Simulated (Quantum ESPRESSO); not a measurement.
# AgBr (Fm-3m): modes at Γ and the response to a field, part 2 of 2

Aim: the zone-centre modes of AgBr (Fm-3m).

Quantum ESPRESSO 7.5; DFT LDA, scalar-relativistic, plane waves, JTH PAW pseudopotentials.

So far. Step 2 (A probe with smearing): A gap of 0.37 eV opens on this mesh, so the crystal is taken as an insulator; the start stands at -4.2 GPa. Step 4 (Ground state): The cell stands at 0.02 GPa, close enough for phonons. The relaxed cell has a = 5.584 Å (conventional setting).

The database entry behind the starting cell differs from later determinations by our own check (about 0.6 % short of the room-temperature cell), so it need not match the best structure at ambient conditions.

### Step 5. Linear response at Γ

At q = 0 one unit cell holds all displacements; symmetry groups them into irreducible representations that are solved one by one. The response to a field gives ε∞ and the Born charges, which polar modes need.

Input file ph.in:

```
phonons
&INPUTPH
  prefix = 'x'
  outdir = './tmp'
  fildyn = 'g.dyn'
  tr2_ph = 1.0d-18
  epsil  = .true.
/
0.000000000000 0.000000000000 0.000000000000
```

Command:

```console
$ OMP_NUM_THREADS=1 mpirun -n 4 ph.x -nk 4 -in ph.in > ph.out
```

The program printed:

```text
[banners, grids, parts of the stress and lines that vanish by symmetry left out]
[banner, memory and clock lines left out]
Program PHONON v.7.5

     ./tmp/x.save/

     file Ag.upf: wavefunction(s)  0S 5P 0P 4D 0D renormalized
     file Br.upf: wavefunction(s)  4S 0S 4P 0P renormalized

     IMPORTANT: XC functional enforced from input :
     Exchange-correlation= PW
                           (   1   4   0   0   0   0   0)
     Any further DFT definition will be discarded
     Please, verify this is what you really want

     G-vector sticks info

     Check: negative core charge=   -0.000009

     negative rho (up, down):  7.424E-06 0.000E+00
     Reading collected, re-writing distributed wavefunctions in ./tmp/

     Number and degeneracy of irreps per q-point
       N         xq(1)         xq(2)         xq(3)   N irreps
       1   0.000000000   0.000000000   0.000000000       2
        3   3

     Calculation of q =    0.0000000   0.0000000   0.0000000

     phonons

     bravais-lattice index     =            0
     lattice parameter (alat)  =       7.4622  a.u.
     unit-cell volume          =     293.8185 (a.u.)^3
     number of atoms/cell      =            2
     number of atomic types    =            2
     kinetic-energy cut-off    =      40.0000  Ry
     charge density cut-off    =     200.0000  Ry
     convergence threshold     =      1.0E-18
     beta                      =       0.7000
     number of iterations used =            4
     Exchange-correlation= PW
                           (   1   4   0   0   0   0   0)

     celldm(1)=    7.46216  celldm(2)=    0.00000  celldm(3)=    0.00000
     celldm(4)=    0.00000  celldm(5)=    0.00000  celldm(6)=    0.00000

     crystal axes: (cart. coord. in units of alat)
               a(1) = (  0.0000  0.7071  0.7071 )
               a(2) = (  0.7071  0.0000  0.7071 )
               a(3) = (  0.7071  0.7071  0.0000 )

     reciprocal axes: (cart. coord. in units 2 pi/alat)
               b(1) = ( -0.7071  0.7071  0.7071 )
               b(2) = (  0.7071 -0.7071  0.7071 )
               b(3) = (  0.7071  0.7071 -0.7071 )

     Atoms inside the unit cell:

     Cartesian axes

     site n.  atom      mass           positions (alat units)
        1  Ag    107.8682   tau(    1) = (    0.00000    0.00000    0.00000  )
        2  Br     79.9040   tau(    2) = (    0.70711    0.70711    0.70711  )

     Computing dynamical matrix for
                    q = (   0.0000000   0.0000000   0.0000000 )

     49 Sym.Ops. (with q -> -q+G )

     G cutoff =  282.0978  (  14163 G-vectors)     FFT grid: ( 36, 36, 36)
     G cutoff =  225.6782  (   9985 G-vectors)  smooth grid: ( 32, 32, 32)
     number of k points=    47
                       cart. coord. in units 2pi/alat
        k(    1) = (   0.0000000   0.0000000   0.0000000), wk =   0.0020000
        k(    2) = (   0.0707107   0.0707107  -0.0707107), wk =   0.0160000
        k(    3) = (   0.1414214   0.1414214  -0.1414214), wk =   0.0160000
        [... further k-points left out ...]

     PseudoPot. # 1 for Ag read from file:
     ./pseudo/Ag.upf
     Pseudo is Projector augmented-wave + core cor, Zval = 11.0
     Shape of augmentation charge: BESSEL
     Using radial grid of 1085 points,  6 beta functions with:
                l(1) =   0
                l(2) =   0
                l(3) =   1
                l(4) =   1
                l(5) =   2
                l(6) =   2
     Q(r) pseudized with 0 coefficients

     PseudoPot. # 2 for Br read from file:
     ./pseudo/Br.upf
     Pseudo is Projector augmented-wave + core cor, Zval =  7.0
     Shape of augmentation charge: BESSEL
     Using radial grid of 1062 points,  4 beta functions with:
                l(1) =   0
                l(2) =   0
                l(3) =   1
                l(4) =   1
     Q(r) pseudized with 0 coefficients

     Mode symmetry, O_h (m-3m)  point group:

     Electric field:
     Dielectric constant
     Born effective charges as d Force / d E

     Atomic displacements:
     There are    2 irreducible representations

     Representation     1      3 modes -  To be done

     Representation     2      3 modes -  To be done

     Alpha used in Ewald sum =   2.0000

     negative rho (up, down):  7.424E-06 0.000E+00

     Electric Fields Calculation

      iter #   1   av.it.:   6.1
      thresh= 1.000E-02 alpha_mix =  0.700 |ddv_scf|^2 =  1.653E-07

      iter #   2   av.it.:  10.1
      thresh= 4.065E-05 alpha_mix =  0.700 |ddv_scf|^2 =  1.418E-08

      iter #   3   av.it.:  10.1
      thresh= 1.191E-05 alpha_mix =  0.700 |ddv_scf|^2 =  2.142E-10

      iter #   4   av.it.:   9.8
      thresh= 1.464E-06 alpha_mix =  0.700 |ddv_scf|^2 =  6.191E-12

      iter #   5   av.it.:  10.1
      thresh= 2.488E-07 alpha_mix =  0.700 |ddv_scf|^2 =  8.600E-14

      iter #   6   av.it.:   9.8
      thresh= 2.933E-08 alpha_mix =  0.700 |ddv_scf|^2 =  8.506E-17

      iter #   7   av.it.:  10.0
      thresh= 9.223E-10 alpha_mix =  0.700 |ddv_scf|^2 =  5.962E-18

      iter #   8   av.it.:  10.3
      thresh= 2.442E-10 alpha_mix =  0.700 |ddv_scf|^2 =  1.061E-20

     End of electric fields calculation

          Dielectric constant in cartesian axis

          (       6.885804774       0.000000000       0.000000000 )
          (      -0.000000000       6.885804774      -0.000000000 )
          (       0.000000000      -0.000000000       6.885804774 )

          Effective charges (d Force / dE) in cartesian axis without acoustic sum rule applied (asr)

           atom    1  Ag    Mean Z*:        1.50715
      Ex  (        1.50715       -0.00000       -0.00000 )
      Ey  (       -0.00000        1.50715       -0.00000 )
      Ez  (        0.00000       -0.00000        1.50715 )
           atom    2  Br    Mean Z*:       -1.50842
      Ex  (       -1.50842       -0.00000        0.00000 )
      Ey  (       -0.00000       -1.50842        0.00000 )
      Ez  (        0.00000        0.00000       -1.50842 )

          Effective charges Sum: Mean:       -0.00127
             -0.00127       -0.00000        0.00000
             -0.00000       -0.00127        0.00000
              0.00000        0.00000       -0.00127

          Effective charges (d Force / dE) in cartesian axis with asr applied:
           atom    1  Ag    Mean Z*:        1.50779
      E*x (        1.50779       -0.00000       -0.00000 )
      E*y (       -0.00000        1.50779       -0.00000 )
      E*z (       -0.00000       -0.00000        1.50779 )
           atom    2  Br    Mean Z*:       -1.50779
      E*x (       -1.50779        0.00000        0.00000 )
      E*y (        0.00000       -1.50779        0.00000 )
      E*z (        0.00000        0.00000       -1.50779 )

     Representation #   1 modes #   1   2   3

     Self-consistent Calculation

      iter #   1   av.it.:   5.3
      thresh= 1.000E-02 alpha_mix =  0.700 |ddv_scf|^2 =  2.309E-07

      iter #   2   av.it.:  10.2
      thresh= 4.805E-05 alpha_mix =  0.700 |ddv_scf|^2 =  2.176E-08

      iter #   3   av.it.:  10.2
      thresh= 1.475E-05 alpha_mix =  0.700 |ddv_scf|^2 =  2.351E-10

      iter #   4   av.it.:  10.2
      thresh= 1.533E-06 alpha_mix =  0.700 |ddv_scf|^2 =  6.634E-13

      iter #   5   av.it.:  10.4
      thresh= 8.145E-08 alpha_mix =  0.700 |ddv_scf|^2 =  4.082E-15

      iter #   6   av.it.:  10.2
      thresh= 6.389E-09 alpha_mix =  0.700 |ddv_scf|^2 =  1.699E-16

[...]
End of self-consistent calculation

     Convergence has been achieved

     Representation #   2 modes #   4   5   6

     Self-consistent Calculation

[...]
iter #   2   av.it.:  10.6
      thresh= 1.172E-04 alpha_mix =  0.700 |ddv_scf|^2 =  8.232E-08

      iter #   3   av.it.:  10.6
      thresh= 2.869E-05 alpha_mix =  0.700 |ddv_scf|^2 =  8.199E-10

      iter #   4   av.it.:  10.3
      thresh= 2.863E-06 alpha_mix =  0.700 |ddv_scf|^2 =  5.536E-12

      iter #   5   av.it.:  10.5
      thresh= 2.353E-07 alpha_mix =  0.700 |ddv_scf|^2 =  7.285E-14

      iter #   6   av.it.:   9.7
      thresh= 2.699E-08 alpha_mix =  0.700 |ddv_scf|^2 =  6.886E-17

      iter #   7   av.it.:   9.9
      thresh= 8.298E-10 alpha_mix =  0.700 |ddv_scf|^2 =  2.920E-18

      iter #   8   av.it.:   9.9
      thresh= 1.709E-10 alpha_mix =  0.700 |ddv_scf|^2 =  4.090E-21

     End of self-consistent calculation

     Convergence has been achieved

     Number of q in the star =    1
     List of q in the star:
          1   0.000000000   0.000000000   0.000000000

          Dielectric constant in cartesian axis

          (       6.885804774       0.000000000       0.000000000 )
          (      -0.000000000       6.885804774      -0.000000000 )
          (       0.000000000      -0.000000000       6.885804774 )

          Effective charges (d Force / dE) in cartesian axis without acoustic sum rule applied (asr)

           atom    1  Ag    Mean Z*:        1.50715
      Ex  (        1.50715       -0.00000       -0.00000 )
      Ey  (       -0.00000        1.50715       -0.00000 )
      Ez  (        0.00000       -0.00000        1.50715 )
           atom    2  Br    Mean Z*:       -1.50842
      Ex  (       -1.50842       -0.00000        0.00000 )
      Ey  (       -0.00000       -1.50842        0.00000 )
      Ez  (        0.00000        0.00000       -1.50842 )

          Effective charges Sum: Mean:       -0.00127
             -0.00127       -0.00000        0.00000
             -0.00000       -0.00127        0.00000
              0.00000        0.00000       -0.00127

          Effective charges (d Force / dE) in cartesian axis with asr applied:
           atom    1  Ag    Mean Z*:        1.50779
      E*x (        1.50779       -0.00000       -0.00000 )
      E*y (       -0.00000        1.50779       -0.00000 )
      E*z (       -0.00000       -0.00000        1.50779 )
           atom    2  Br    Mean Z*:       -1.50779
      E*x (       -1.50779        0.00000        0.00000 )
      E*y (        0.00000       -1.50779        0.00000 )
      E*z (        0.00000        0.00000       -1.50779 )

     Diagonalizing the dynamical matrix

     q = (    0.000000000   0.000000000   0.000000000 )

 **************************************************************************
     freq (    1) =       0.027485 [THz] =       0.916806 [cm-1]
     freq (    2) =       0.027485 [THz] =       0.916806 [cm-1]
     freq (    3) =       0.027485 [THz] =       0.916806 [cm-1]
     freq (    4) =       2.923359 [THz] =      97.512770 [cm-1]
     freq (    5) =       2.923359 [THz] =      97.512770 [cm-1]
     freq (    6) =       2.923359 [THz] =      97.512770 [cm-1]
 **************************************************************************

     Mode symmetry, O_h (m-3m)  point group:

     freq (   1-   3) =          0.9  [cm-1]   --> T_1u G_15  G_4- I
     freq (   4-   6) =         97.5  [cm-1]   --> T_1u G_15  G_4- I
```

Elapsed: 56 s, on 4 MPI ranks of Arm Neoverse V1, shared host; 3.8 min of CPU time.

This step gave:

```yaml
miss_of_the_charge_sum_rule: 0.001270 e
largest_acoustic_frequency_at_the_zone_centre_before_the_sum_rule: 0.92 cm⁻¹
highest_optical_zone_centre_mode_no_lo_to_term: 97.51 cm⁻¹
lowest_optical_zone_centre_mode: 97.51 cm⁻¹
mean_high_frequency_dielectric_constant: 6.886
largest_born_charge_in_size_third_of_the_trace: 1.508 e
```

Born charge (rows field, columns displacement), before the sum rule (e), principal values of the symmetric part by kind of site:

| atom | atoms with these values | low | middle | high | mean |
| --- | --- | --- | --- | --- | --- |
| Ag1 | 1 | 1.51 | 1.51 | 1.51 | 1.51 |
| Br2 | 1 | -1.51 | -1.51 | -1.51 | -1.51 |

In full for Br2:

```
-1.51  0.00  0.00
 0.00 -1.51  0.00
 0.00  0.00 -1.51
```

High-frequency dielectric tensor:

```
6.89 0.00 0.00
0.00 6.89 0.00
0.00 0.00 6.89
```

The acoustic modes at Γ come out as far as 0.9 cm⁻¹ from zero, where they should vanish, a small numerical error; the Born charges miss their sum rule by 0.0013 e, which is good.

### Step 6. Modes with the sum rule

A rigid shift of the crystal must cost nothing, but grids and finite bases break this; the acoustic sum rule is imposed before the matrix is diagonalised again. With Born charges the intensities follow, and the static dielectric tensor.

Input file dynmat.in:

```
&INPUT
  fildyn = 'g.dyn'
  asr    = 'simple'
  fileig = 'dynmat.eig'
  lperm  = .true.
/
```

Command:

```console
$ dynmat.x -in dynmat.in > dynmat.out
```

The program printed:

```text
[banner, memory and clock lines left out]
Program DYNMAT v.7.5

     Reading Dynamical Matrix from file g.dyn
     ...Force constants read
     ...epsilon and Z* read
     A direction for q was not specified:TO-LO splitting will be absent

     Polarizability (A^3 units)
     multiply by 0.337617 for Clausius-Mossotti correction
        20.392880   -0.000000    0.000000
         0.000000   20.392880   -0.000000
         0.000000   -0.000000   20.392880

     IR activities are in (D/A)^2/amu units

# mode   [cm-1]    [THz]      IR
    1     -0.00   -0.0000    0.0000
    2      0.00    0.0000    0.0000
    3      0.00    0.0000    0.0000
    4     97.51    2.9233    1.1427
    5     97.51    2.9233    1.1427
    6     97.51    2.9233    1.1427

Electronic dielectric permittivity tensor (relative, adimensional)
         6.885805   -0.000000    0.000000
         0.000000    6.885805   -0.000000
         0.000000   -0.000000    6.885805

 ... with zone-center polar mode contributions
        12.772727    0.000000   -0.000000
         0.000000   12.772727    0.000000
        -0.000000    0.000000   12.772727
```

It took 0.45 s on 1 thread.

Numbers from this step:

- mean static dielectric constant: 12.77

Unit eigenvectors of the mass-weighted matrix after the sum rule; no LO-TO term. The modes at Γ (shares of kinetic energy by element, %):

| mode | frequency (cm⁻¹) | symmetry | Ag % | Br % |
| --- | --- | --- | --- | --- |
| 1 | 0.0 | acoustic | 57 | 43 |
| 2 | 0.0 | acoustic | 57 | 43 |
| 3 | 0.0 | acoustic | 57 | 43 |
| 4 | 97.5 | T1u | 43 | 57 |
| 5 | 97.5 | T1u | 43 | 57 |
| 6 | 97.5 | T1u | 43 | 57 |

Displacements in mode 6 (97.5 cm⁻¹), the largest set to 1:
```
Ag1  0.32 -0.74  0.00
Br2 -0.44  1.00  0.00
```

Degenerate modes summed, no LO-TO term. Lines of the infrared spectrum (strongest = 100):

| position (cm⁻¹) | lines merged | label | IR intensity, relative |
| --- | --- | --- | --- |
| 98 | 3 | T1u | 100 |

Static dielectric tensor (ions relaxed, fixed cell):

```
12.77  0.00  0.00
 0.00 12.77  0.00
 0.00  0.00 12.77
```

The rule moves no optical mode by more than 0.1 cm⁻¹.

### Step 7. Modes along a direction of q (1 0 0)

A longitudinal polar mode sets up a macroscopic field that stiffens it; the term hangs on the direction from which q goes to zero.

Input file dynmat.in:

```
&INPUT
  fildyn = 'g.dyn'
  asr    = 'simple'
  fileig = 'dynmat.eig'
  q(1)   = 1.0
  q(2)   = 0.0
  q(3)   = 0.0
/
```

Command:

```console
$ dynmat.x -in dynmat.in > dynmat.out
```

The program printed:

```text
[banner, memory and clock lines left out]
Program DYNMAT v.7.5

     Reading Dynamical Matrix from file g.dyn
     ...Force constants read
     ...epsilon and Z* read

     Polarizability (A^3 units)
     multiply by 0.337617 for Clausius-Mossotti correction
        20.392880   -0.000000    0.000000
         0.000000   20.392880   -0.000000
         0.000000   -0.000000   20.392880

     IR activities are in (D/A)^2/amu units

# mode   [cm-1]    [THz]      IR
    1     -0.00   -0.0000    0.0000
    2     -0.00   -0.0000    0.0000
    3      0.00    0.0000    0.0000
    4     97.51    2.9233    1.1427
    5     97.51    2.9233    1.1427
    6    132.81    3.9814    1.1427
```

Elapsed: 0.45 s, on 1 thread.

Numbers from this step:

| Quantity | Value |
| --- | --- |
| highest mode moved by the LO-TO term | 132.8 cm⁻¹ |

Zone-centre frequencies as printed; negative means imaginary. Modes:

| mode | frequency (cm⁻¹) |
| --- | --- |
| 1 | 0 |
| 2 | 0 |
| 3 | 0 |
| 4 | 97.51 |
| 5 | 97.51 |
| 6 | 132.8 |

The field moves one mode, from 98 to 133 cm⁻¹; the others stay.

### Step 8. Summary of results

| Quantity | Value |
| --- | --- |
| space group after relaxation | Fm-3m |
| volume per atom | 21.8 Å³ |
| gap on the k-mesh | 0.375 eV |
| highest optical zone-centre mode (no LO-TO term) | 97.5 cm⁻¹ |
| highest mode moved by the LO-TO term (probably not converged in the k mesh) | 132.8 cm⁻¹ |
| mean high-frequency dielectric constant (probably not converged in the k mesh) | 6.89 |
| largest Born charge in size (third of the trace) (probably not converged in the k mesh) | 1.51 e |
| mean static dielectric constant (probably not converged in the k mesh) | 12.8 |
| imaginary optical modes at the zone centre (no q mesh in this session) | none |

At the LDA level the optical modes of AgBr (Fm-3m) at the zone centre (no LO-TO term) lie at 98 cm⁻¹. Along the directions run, the highest mode that the macroscopic field moves lies at 133 cm⁻¹. Lattice motion raises the mean dielectric constant from 6.886 to 12.77. ε∞, the Born charges and what follows from them are probably not converged in the k mesh. The Lyddane-Sachs-Teller relation holds: (ωLO/ωTO)² is 1.86 and ε₀/ε∞ is 1.85. Left out of this account: LDA with GBRV ultrasoft, since its relaxed cell still carried stress; PBE with JTH PAW, since it is gradient-corrected and no frozen-mode check or second program bears its response out. What is said of the levels holds for those shown. These are harmonic frequencies at zero temperature: anharmonic shifts and linewidths and thermal expansion are left out.

[Host names and launcher messages were left out of these logs when they were recorded.]

[Logs are printed without paths, hosts, clocks, repeated set-up lines and the standing remarks that a program may print on its own settings, such as how far it seeks lower states.]

[Hosts, paths, dates, database ids (printed as entryN), source tags and the programs' standing remarks are cut or masked in the printed files.]
